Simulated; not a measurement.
## Charge state +2 of V_N-Pt_Ga in GaN (F-43m)

How does the lattice of GaN (F-43m) respond to V_N-Pt_Ga at charge +2, and which states lie at the filling edge? The model is a cell of 54 host atoms with 1 site emptied and Pt put on another atom's site.

Main program and level: unnamed code; plane-wave PAW DFT, r2SCAN; relaxation and single points of a defect supercell at fixed charge in a uniform background.

**1. Set-up**

The cell holds 53 atoms: 26 Ga, 26 N and 1 Pt. Its edges and angles: a = 9.542 Å, b = 9.542 Å, c = 9.542 Å, α = 60.0°, β = 60.0°, γ = 60.0°. It derives from GaN (space group F-43m). Nearest the centre at fractional (0.375, 0.375, 0.542): Pt28 at 0.97 Å, N24 at 2.45 Å, Ga44 at 2.45 Å, Ga32 at 2.45 Å, Ga27 at 2.45 Å, N12 at 2.45 Å, N29 at 2.45 Å, Ga46 at 3.33 Å. The cell carries charge +2.

Structure file:

```xyz
53
Lattice="0.0000 6.7473 6.7473 6.7473 0.0000 6.7473 6.7473 6.7473 0.0000" Properties=species:S:1:pos:R:3 pbc="T T T"
Ga    0.0000    0.0000    0.0000
N     1.1245    1.1245    1.1245
Ga    2.2491    2.2491    0.0000
N     3.3736    3.3736    1.1245
Ga    4.4982    4.4982    0.0000
N     5.6227    5.6227    1.1245
Ga    2.2491    0.0000    2.2491
N     3.3736    1.1245    3.3736
Ga    4.4982    2.2491    2.2491
N     5.6227    3.3736    3.3736
Ga    6.7473    4.4982    2.2491
N     7.8718    5.6227    3.3736
Ga    4.4982    0.0000    4.4982
N     5.6227    1.1245    5.6227
Ga    6.7473    2.2491    4.4982
N     7.8718    3.3736    5.6227
Ga    8.9964    4.4982    4.4982
N    10.1209    5.6227    5.6227
Ga    0.0000    2.2491    2.2491
N     1.1245    3.3736    3.3736
Ga    2.2491    4.4982    2.2491
N     3.3736    5.6227    3.3736
Ga    4.4982    6.7473    2.2491
N     5.6227    7.8718    3.3736
Ga    2.2491    2.2491    4.4982
N     3.3736    3.3736    5.6227
Ga    4.4982    4.4982    4.4982
Pt    6.7473    6.7473    4.4982
N     7.8718    7.8718    5.6227
Ga    4.4982    2.2491    6.7473
N     5.6227    3.3736    7.8718
Ga    6.7473    4.4982    6.7473
N     7.8718    5.6227    7.8718
Ga    8.9964    6.7473    6.7473
N    10.1209    7.8718    7.8718
Ga    0.0000    4.4982    4.4982
N     1.1245    5.6227    5.6227
Ga    2.2491    6.7473    4.4982
N     3.3736    7.8718    5.6227
Ga    4.4982    8.9964    4.4982
N     5.6227   10.1209    5.6227
Ga    2.2491    4.4982    6.7473
N     3.3736    5.6227    7.8718
Ga    4.4982    6.7473    6.7473
N     5.6227    7.8718    7.8718
Ga    6.7473    8.9964    6.7473
N     7.8718   10.1209    7.8718
Ga    4.4982    4.4982    8.9964
N     5.6227    5.6227   10.1209
Ga    6.7473    6.7473    8.9964
N     7.8718    7.8718   10.1209
Ga    8.9964    8.9964    8.9964
N    10.1209   10.1209   10.1209
```

The host's dielectric constants go in as inputs: 6.00 for the electrons alone, 10.56 with the ions, computed on the host (DFPT, PBEsol, on the r2SCAN cell), and a cell off the functional's own equilibrium shifts the ionic part.

The cell's shortest repeat is 9.5 Å.

The run is spin-polarised, with the moment locked to 2 μB.

**2. Relaxing the atoms, r2SCAN**

Random displacements of about 0.05 Å break the site symmetry at the start, so that the relaxation can reach a distorted minimum if there is one. Forces are taken on a 2×2×2 shifted mesh. The cell holds 2 electrons fewer than the neutral one, with a uniform background that keeps it neutral on the whole. The moment is locked at 2 μB to get this spin state; other moments, where tried, are runs of their own.

qp2_M2.relax/input.yaml reads:

```yaml
crystal:
  lattice:
    - [0.0, 6.74729083, 6.74729083]
    - [6.74729083, 0.0, 6.74729083]
    - [6.74729083, 6.74729083, 0.0]
  atoms:
    - { symbol: Ga, position: [0.0, 0.0, 0.0] }
    - { symbol: "N", position: [0.08333333, 0.08333333, 0.08333333] }
    - { symbol: Ga, position: [0.0, 0.0, 0.33333333] }
    - { symbol: "N", position: [0.08333333, 0.08333333, 0.41666667] }
    - { symbol: Ga, position: [0.0, 0.0, 0.66666667] }
    - { symbol: "N", position: [0.08333333, 0.08333333, 0.75] }
    - { symbol: Ga, position: [0.0, 0.33333333, 0.0] }
    - { symbol: "N", position: [0.08333333, 0.41666667, 0.08333333] }
    - { symbol: Ga, position: [0.0, 0.33333333, 0.33333333] }
    - { symbol: "N", position: [0.08333333, 0.41666667, 0.41666667] }
    - { symbol: Ga, position: [0.0, 0.33333333, 0.66666667] }
    - { symbol: "N", position: [0.08333333, 0.41666667, 0.75] }
    - { symbol: Ga, position: [0.0, 0.66666667, 0.0] }
    - { symbol: "N", position: [0.08333333, 0.75, 0.08333333] }
    - { symbol: Ga, position: [0.0, 0.66666667, 0.33333333] }
    - { symbol: "N", position: [0.08333333, 0.75, 0.41666667] }
    - { symbol: Ga, position: [0.0, 0.66666667, 0.66666667] }
    - { symbol: "N", position: [0.08333333, 0.75, 0.75] }
    - { symbol: Ga, position: [0.33333333, 0.0, 0.0] }
    - { symbol: "N", position: [0.41666667, 0.08333333, 0.08333333] }
    - { symbol: Ga, position: [0.33333333, 0.0, 0.33333333] }
    - { symbol: "N", position: [0.41666667, 0.08333333, 0.41666667] }
    - { symbol: Ga, position: [0.33333333, 0.0, 0.66666667] }
    - { symbol: "N", position: [0.41666667, 0.08333333, 0.75] }
    - { symbol: Ga, position: [0.33333333, 0.33333333, 0.0] }
    - { symbol: "N", position: [0.41666667, 0.41666667, 0.08333333] }
    - { symbol: Ga, position: [0.33333333, 0.33333333, 0.33333333] }
    - { symbol: Pt, position: [0.33333333, 0.33333333, 0.66666667] }
    - { symbol: "N", position: [0.41666667, 0.41666667, 0.75] }
    - { symbol: Ga, position: [0.33333333, 0.66666667, 0.0] }
    - { symbol: "N", position: [0.41666667, 0.75, 0.08333333] }
    - { symbol: Ga, position: [0.33333333, 0.66666667, 0.33333333] }
    - { symbol: "N", position: [0.41666667, 0.75, 0.41666667] }
    - { symbol: Ga, position: [0.33333333, 0.66666667, 0.66666667] }
    - { symbol: "N", position: [0.41666667, 0.75, 0.75] }
    - { symbol: Ga, position: [0.66666667, 0.0, 0.0] }
    - { symbol: "N", position: [0.75, 0.08333333, 0.08333333] }
    - { symbol: Ga, position: [0.66666667, 0.0, 0.33333333] }
    - { symbol: "N", position: [0.75, 0.08333333, 0.41666667] }
    - { symbol: Ga, position: [0.66666667, 0.0, 0.66666667] }
    - { symbol: "N", position: [0.75, 0.08333333, 0.75] }
    - { symbol: Ga, position: [0.66666667, 0.33333333, 0.0] }
    - { symbol: "N", position: [0.75, 0.41666667, 0.08333333] }
    - { symbol: Ga, position: [0.66666667, 0.33333333, 0.33333333] }
    - { symbol: "N", position: [0.75, 0.41666667, 0.41666667] }
    - { symbol: Ga, position: [0.66666667, 0.33333333, 0.66666667] }
    - { symbol: "N", position: [0.75, 0.41666667, 0.75] }
    - { symbol: Ga, position: [0.66666667, 0.66666667, 0.0] }
    - { symbol: "N", position: [0.75, 0.75, 0.08333333] }
    - { symbol: Ga, position: [0.66666667, 0.66666667, 0.33333333] }
    - { symbol: "N", position: [0.75, 0.75, 0.41666667] }
    - { symbol: Ga, position: [0.66666667, 0.66666667, 0.66666667] }
    - { symbol: "N", position: [0.75, 0.75, 0.75] }
  host:
    repeats: [3, 3, 3]
    atoms:
      - { symbol: Ga, position: [0.0, 0.0, 0.0] }
      - { symbol: "N", position: [0.25, 0.25, 0.25] }
total_charge: 2
basis:
  ecutwfc: 500
  xc_grid: 2
hamiltonian:
  xc: r2scan
  pseudopotentials: { kind: paw, paw: { folder: soft_1 } }
kpoints:
  mp_grid: { grid: [2, 2, 2], shift: [0.5, 0.5, 0.5] }
magnetization:
  spin_polarized: true
  initial_magnetization: 2
  spin_locking: { lock_magnetization: hard }
scf:
  occupations: { method: fixed }
  max_iter: 80
output:
  forces: true
  charged_corrections:
    epsilon: 6.0
    static_epsilon: 10.56
    defect_position: [0.375, 0.375, 0.541667]
relax:
  f_tol: 0.02
  max_steps: 80
  random_displacement: { amplitude: 0.05, seed: 9723 }
checkpoint:
  write: "../qp2_M2.relax.run"
  compress: false
  write_wavefunctions: true
  write_every: 100000
```

Command:

```bash
$ dft run input.yaml --threads 4 --pin off --max-ram 15073MiB --backend cpu --events-out ev --progress --plain --runs-dir out
```

Numbers of over 12 decimals in the logs are rounded to 6 here.

What it wrote:

```text
[... repeated set-up lines and file paths are left out, and long positions are rounded to six places ...]
Warning: This run holds its total moment fixed (magnetization.spin_locking.lock_magnetization: hard) and mixes its density by anderson or broyden (scf.mixing.algorithm, typed or taken by auto). [...]
Engine: dft, aarch64-unknown-linux-gnu
Pseudopotentials: kind: paw
Pseudopotential: Ga, paw, valence charge 13, recommended cutoff 500 eV (meta_gga), soft_1/Ga.paw
Pseudopotential: N, paw, valence charge 5, recommended cutoff 500 eV (meta_gga), soft_1/N.paw
Pseudopotential: Pt, paw, valence charge 18, recommended cutoff 500 eV (meta_gga), soft_1/Pt.paw
Functional definition: r2SCAN
  parameter k0 = 0.174
  parameter k1 = 0.065
  parameter a1 = 4.9479
  exchange = r2scan_x(k0 = k0, k1 = k1, a1 = a1)
  correlation = r2scan_c
Crystal: 53 atoms, lattice volume = 614.353 Å³
Basis set: ecut = 500 eV, 15593 PW (Γ), exchange–correlation on 144×144×144 points (8 copies of the dense FFT grid, shifted against one another)
Bands: 296, of which v1, the nominal top of the filled ones, is band 242 counted from 1 (241 counted from 0)
Symmetry: 1 space group operations
k-points: 4 of 8 (time reversal used)
Non-local potential: Ga, projectors of the file, l = 0: 2, l = 1: 2, l = 2: 3, l = 3: 1
Non-local potential: N, projectors of the file, l = 0: 2, l = 1: 2, l = 2: 1
Non-local potential: Pt, projectors of the file, l = 0: 3, l = 1: 2, l = 2: 2, l = 3: 1
PAW form: soft (Blöchl's): semilocal exchange-correlation on the pseudo side does not see the compensation charge
PAW frozen core: Ga, regenerated for the run's functional (the file was generated under x = pbe(κ = 0.804, μ = 0.219515), c = pbe(β = 0.066725))
PAW frozen core: N, regenerated for the run's functional (the file was generated under x = pbe(κ = 0.804, μ = 0.219515), c = pbe(β = 0.066725))
PAW frozen core: Pt, regenerated for the run's functional (the file was generated under x = pbe(κ = 0.804, μ = 0.219515), c = pbe(β = 0.066725))
PAW one-centre angular grid: Ga, 590 points (default); XC on 160 Gauss nodes
PAW one-centre angular grid: N, 302 points (default); XC on 160 Gauss nodes
PAW one-centre angular grid: Pt, 590 points (default); XC on 160 Gauss nodes
Initial density: superposition of atomic densities (chi_scale 0.1, normalization cell, long waves kept (reshape's long-wave potential 0.24 eV rms))
Starting moments: Σ|m| = 2 μB on 53 of 53 sites
Initial wavefunctions: pseudopotential atomic-orbital guess
Functional: x = r2scan, c = r2scan; τ floored in thin density (d = 2e-4 eV/Å³)
SCF iter   1: F=—  HF=-121165.360064 eV  |F-HF|=—  |Δ(HF+E_count)|=         —  Δρ=8.03e-2 (↑6.94e-2 ↓8.03e-2)  dr2=1.95e2  dr2_τ=3.17e0  dr2_m=4.10e-1  M=2.000 μB ∫|m|=2.012 μB  β_m=1.20  ethr=3.10e-3  ⟨swp⟩=4.8  Hψ=6247  notcnv=0  defer=408
preconditioner: auto → Resta (q_TF=auto, 2.622 Å⁻¹)  ε∞=4.3  [insulator: Δε(μ)=0.010 eV  Ē_g=17.971 eV  n_scr=168 (ndim 8)  ℏωp=32.7 eV  f_vac=0.000  ε∞_Penn≈4.3]
spin=Collinear: Resta preconditioning applied to the charge; magnetization (m = ρ↑ − ρ↓) channel mixes plain (no charge-response kernel on spin).
SCF iter   2: F=—  HF=-121141.315149 eV  |F-HF|=—  |Δ(HF+E_count)|=    2.40e1  Δρ=4.12e-2 (↑4.12e-2 ↓4.11e-2)  dr2=2.70e1  dr2_τ=1.49e0  dr2_m=2.35e-1  M=2.000 μB ∫|m|=2.124 μB  β_m=1.20  ethr=3.10e-3  ⟨swp⟩=3.1  Hψ=4613  notcnv=0  defer=408  κ⁻¹=1.0e0(r=1)
SCF iter   3: F=—  HF=-121139.271980 eV  |F-HF|=—  |Δ(HF+E_count)|=    2.04e0  Δρ=2.77e-2 (↑2.76e-2 ↓2.77e-2)  dr2=1.17e1  dr2_τ=4.27e-2  dr2_m=6.54e-3  M=2.000 μB ∫|m|=2.139 μB  β_m=1.20  ethr=3.10e-3  ⟨swp⟩=2.0  Hψ=3617  notcnv=0  defer=408  κ⁻¹=3.5e-2(r=2)
SCF iter   4: F=—  HF=-121137.962262 eV  |F-HF|=—  |Δ(HF+E_count)|=    1.31e0  Δρ=1.22e-2 (↑1.22e-2 ↓1.20e-2)  dr2=2.23e0  dr2_τ=1.75e-2  dr2_m=4.45e-3  M=2.000 μB ∫|m|=2.144 μB  β_m=1.20  ethr=2.41e-3  ⟨swp⟩=2.6  Hψ=3890  notcnv=0  defer=407  κ⁻¹=6.6e-3(r=3)
SCF iter   5: F=—  HF=-121137.758954 eV  |F-HF|=—  |Δ(HF+E_count)|=   2.03e-1  Δρ=5.76e-3 (↑5.65e-3 ↓5.76e-3)  dr2=5.52e-1  dr2_τ=5.35e-3  dr2_m=8.30e-4  M=2.000 μB ∫|m|=2.115 μB  β_m=1.20  ethr=4.60e-4  ⟨swp⟩=2.0  Hψ=2004  notcnv=0  defer=416  κ⁻¹=9.7e-4(r=4)
SCF iter   6: F=—  HF=-121137.771050 eV  |F-HF|=—  |Δ(HF+E_count)|=   1.21e-2  Δρ=2.18e-3 (↑1.97e-3 ↓2.18e-3)  dr2=7.05e-2  dr2_τ=5.58e-4  dr2_m=9.82e-4  M=2.000 μB ∫|m|=2.093 μB  β_m=1.20  ethr=1.14e-4  ⟨swp⟩=2.8  Hψ=3933  notcnv=0  defer=416  κ⁻¹=1.2e-4(r=5)
SCF iter   7: F=—  HF=-121137.794814 eV  |F-HF|=—  |Δ(HF+E_count)|=   2.38e-2  Δρ=1.69e-3 (↑1.69e-3 ↓1.59e-3)  dr2=2.96e-2  dr2_τ=1.59e-4  dr2_m=9.18e-5  M=2.000 μB ∫|m|=2.100 μB  β_m=1.20  ethr=1.46e-5  ⟨swp⟩=2.4  Hψ=3357  notcnv=0  defer=416  κ⁻¹=3.9e-5(r=6)
SCF iter   8: F=—  HF=-121137.809428 eV  |F-HF|=—  |Δ(HF+E_count)|=   1.46e-2  Δρ=7.49e-4 (↑6.31e-4 ↓7.49e-4)  dr2=6.40e-3  dr2_τ=4.32e-5  dr2_m=9.96e-5  M=2.000 μB ∫|m|=2.105 μB  β_m=1.20  ethr=6.11e-6  ⟨swp⟩=2.0  Hψ=3926  notcnv=0  defer=416  κ⁻¹=1.6e-5(r=7)
SCF iter   9: F=—  HF=-121137.810398 eV  |F-HF|=—  |Δ(HF+E_count)|=   9.71e-4  Δρ=1.72e-4 (↑1.72e-4 ↓1.66e-4)  dr2=3.70e-4  dr2_τ=4.82e-6  dr2_m=1.87e-5  M=2.000 μB ∫|m|=2.104 μB  β_m=1.20  ethr=1.32e-6  ⟨swp⟩=2.0  Hψ=4260  notcnv=0  defer=416  κ⁻¹=2.3e-6(r=8)
[...]
relax step  10: F+E_penalty+E_count = -121139.63612792 eV  Δ(F+E_penalty+E_count) = -5.911e-4 eV  max|allowed force component| = 1.703e-2 eV/Å  Δτ_max = 0.0126 Å  (9 SCF iters, accepted)
NSCF: frozen V_eff on 4 k-points
the band table was solved once a step of the walk had ended and its energy, with any forces and stress, was formed, with the checks that follow a solve (9209 applications of the Hamiltonian). They found nothing against the state; [...]
iter 1 solved again at ethr=9.03e-12 eV; its pass at ethr=3.10e-3 eV (dr2=4.37e-8 eV) is discarded
SCF iter   1: F=—  HF=-121139.636128 eV  |F-HF|=—  |Δ(HF+E_count)|=         —  Δρ=1.78e-6 (↑1.70e-6 ↓1.78e-6)  dr2=4.36e-8  dr2_τ=5.34e-10  dr2_m=8.78e-10  M=2.000 μB ∫|m|=2.107 μB  β_m=1.20  ethr=9.03e-12  ⟨swp⟩=1.0  Hψ=6592  notcnv=0
SCF iter   2: F=-121139.636128 eV  HF=-121139.636128 eV  |F-HF|=4.78e-8  |Δ(HF+E_count)|=   4.71e-8  Δρ=1.21e-6 (↑1.12e-6 ↓1.21e-6)  dr2=2.22e-8  dr2_τ=2.07e-10  dr2_m=1.24e-10  M=2.000 μB ∫|m|=2.107 μB  ethr=9.02e-12  ⟨swp⟩=3.0  Hψ=6249  notcnv=0
SCF 11 converged in 2 iterations: F = -121139.636128 eV  dr2 = 2.22e-8
NSCF: frozen V_eff on 4 k-points
the band table was solved once a step of the walk had ended and its energy, with any forces and stress, was formed, with the checks that follow a solve (7073 applications of the Hamiltonian). They found nothing against the state; [...]
SCF converged after 2 iterations
Stability not checked: this state was not tested for a lower state beside it, because the mixer in use, unlike msr1, does not test its closes by its own steps (another_mixer; see scf.mixing.algorithm and scf.lower_state_search)
Magnetization: 2.0000 μB (243.0000 up, 241.0000 down)
Absolute magnetization: 2.1110 μB (∫|ρ↑−ρ↓|, with the PAW one-centre terms)
Spin contamination: 0.0109 ħ² per cell (⟨S²⟩ above its minimum at these occupations)
Per-site moments (μB) at R_I (Å): [(0.000124855, 0.801847), (-0.000661583, 0.798428), (0.00109372, 0.800304), [... 50 left out ...]
Free energy (F): -121139.636128 eV
Harris-Foulkes:  -121139.636128 eV  (|F-HF|=4.78e-8)
Internal energy: -121139.636128 eV  (E = F + TS)
E sigma→0 (E₀):  -121139.636128 eV
Fermi energy:    10.258045 (↑ 10.258045, ↓ 9.490904) eV
--- Per-component energies (eV) ---
  E_band       = -723.166451
  E_kinetic    = 6816.987829
  E_local      = -39050.212219  (includes V_loc(G=0)·N_el)
  E_nonlocal   = -1178.236507
  E_hartree    = 24225.733185
  E_xc         = -3209.621438
  E_vxc        = -3908.147695  (∫ρ·V_xc dr)
  E_paw        = -65177.615543  (= ΣΔE_a)
  E_vpaw       = -12071.854715  (= ΣTr[D̂ρ^β])
  E_aug_tail   = 0.001234  (compensation charges beyond the density's cutoff)
  E_vtau       = 216.831115  (kinetic-family band-sum trace: ∫τ·v_τ [+ j·A + Jᵃ·Aᵃ] dr)
  E_ewald      = -43548.692668
  E_core_change = -17.980001  (= ΣΔE_core)
  E_smearing   = -0.000000  (= −TS)
  E_closure    = -0.000000  (closes the sum)
  E_deformation_potential = 36.255217  (in the stress; not in F)
  Σ components = -121139.636128   (vs F -121139.636128, Δ=0.00e0)
--- Forces (eV/Å), atoms counted from 1 ---
  atom   1  Ga     0.00182620     0.00117093    -0.00062574
  atom   2  N      0.00059680    -0.00249918    -0.00435289
  [... 7 atoms left out ...]
  atom  10  N      0.00133984    -0.00845170    -0.01004384
  atom  11  Ga    -0.00607251    -0.00758399    -0.00670860
  atom  12  N     -0.00222202     0.01698869     0.01641979
  [... 9 atoms left out ...]
  atom  22  N     -0.00668741     0.00345110    -0.01013110
  [... 1 atom left out ...]
  atom  24  N      0.00199566    -0.00788866     0.00698218
  [... 2 atoms left out ...]
  atom  27  Ga     0.01217798     0.01468594     0.01153831
  atom  28  Pt    -0.00562798    -0.00391424    -0.00634802
  atom  29  N      0.00373199    -0.01288263    -0.00485678
  [... 2 atoms left out ...]
  atom  32  Ga    -0.00941752     0.00917727    -0.00770220
  [... 11 atoms left out ...]
  atom  44  Ga    -0.00398114    -0.01097604     0.00152237
  [... 9 atoms left out ...]
  max |Σ_I F_I| component: 4.87e-3 eV/Å
--- Charged-cell corrections in eV (Makov–Payne, q = +2.000 e, ε = 10.560) ---
  F (periodic)     = -121139.636128  (uncorrected; the corrections below are reported, never added to it)
  E_corr1          = +0.926584  (monopole, q²α_M/2εL)
  F Makov-Payne    = -121138.709544  (F + E_corr1; no measured alignment; for a localised charge, not one spread in a band: unchecked)
  no potential alignment in this run, which stands beside a crystal: run the host's input off dft write-host-input, and read the two finished runs by dft place-levels (neither reads a slab, a wire or a sheet, whose cell leaves a vacuum)
--- Band table (eV; the first three rows and the last of 8) ---
  k-point 0 ↑: bands = ["-90.8413", "-44.6268", "-44.4922", "-44.1790", [... 288 left out ...] "18.8645", "18.9535", "19.0818", "19.3968"]
  k-point 1 ↑: bands = ["-90.8413", "-44.6268", "-44.4922", "-44.1790", [... 288 left out ...] "18.7432", "18.7868", "18.9046", "19.3118"]
  [... further k-points left out ...]
--- Relaxed structure (10 steps of the walk, 10 accepted, 0 SCFs on fresh bases) ---
  F+E_penalty+E_count = -121139.63612792 eV   max|allowed force component| = 1.703e-2 eV/Å
  atoms:
    - { symbol: Ga, position: [9.339340776055665e-5, -0.001366, -0.000392] }
    - { symbol: N, position: [0.084603, 0.083187, 0.081317] }
    [... 7 atoms left out ...]
    - { symbol: N, position: [0.079602, 0.417707, 0.416994] }
    - { symbol: Ga, position: [-0.003663, 0.329822, 0.666468] }
    - { symbol: N, position: [0.075949, 0.422026, 0.743202] }
    [... 9 atoms left out ...]
    - { symbol: N, position: [0.417651, 0.079914, 0.419640] }
    [... 1 atom left out ...]
    - { symbol: N, position: [0.420132, 0.075619, 0.751467] }
    [... 2 atoms left out ...]
    - { symbol: Ga, position: [0.322133, 0.322178, 0.334605] }
    - { symbol: Pt, position: [0.336156, 0.344462, 0.644480] }
    - { symbol: N, position: [0.423293, 0.419230, 0.749932] }
    [... 2 atoms left out ...]
    - { symbol: Ga, position: [0.322704, 0.684141, 0.336702] }
    [... 11 atoms left out ...]
    - { symbol: Ga, position: [0.699487, 0.320937, 0.324795] }
    [... 9 atoms left out ...]
```

Run time: 22 min. Hardware: 4 threads of Arm Neoverse V2, shared host; peak memory 6.1 GiB.

Relaxation path:

```tsv
step	energy less that of the first step (eV)	largest force component (eV/Å)
1	0.0000	1.9420
2	-1.3768	0.8934
3	-1.6322	0.5547
4	-1.7045	0.3242
5	-1.7370	0.2333
6	-1.7458	0.5289
7	-1.8035	0.2472
8	-1.8227	0.0701
9	-1.8244	0.0296
10	-1.8250	0.0170
```

The atoms that moved most (Å, from the sites as typed, ahead of the random displacement, the mean shift of all atoms taken out):

```tsv
atom	dx	dy	dz	length
Ga44	-0.138	0.159	0.140	0.253
Pt28	-0.071	-0.135	0.096	0.181
Ga27	-0.063	-0.071	-0.149	0.176
Ga32	0.144	-0.053	0.049	0.161
N12	-0.006	-0.100	-0.011	0.101
N29	0.021	0.040	0.064	0.078
N31	0.018	0.047	-0.042	0.065
Ga11	-0.021	-0.031	-0.046	0.059
```

The largest force component ends at 0.0170 eV/Å, within the tolerance of 0.02 eV/Å. The energy fell by 1.82 eV, counted from the randomly displaced start.

Neighbours of the ideal centre at the end:

```tsv
atom	distance (Å)
Pt28	0.802
N12	2.477
N24	2.503
N29	2.508
Ga32	2.552
Ga27	2.581
Ga44	2.683
N39	3.329
N33	3.331
N22	3.333
N45	3.334
N16	3.346
Ga40	3.352
N10	3.354
Ga34	3.356
Ga23	3.357
```

(Continued in part 2 of 2.)

[Logs are printed without paths, hosts, clocks, repeated set-up lines and the standing remarks that a program may print on its own settings, such as how far it seeks lower states.]

[Hosts, paths, dates, database ids (printed as entryN), source tags and the programs' standing remarks are cut or masked in the printed files.]

[A defect's name tells the site on which it was built; relaxed atoms can leave that site.]

[For some hosts the program warned that the k-mesh of the response run may be too coarse for force constants and the static dielectric constant; such warnings are not shown here.]
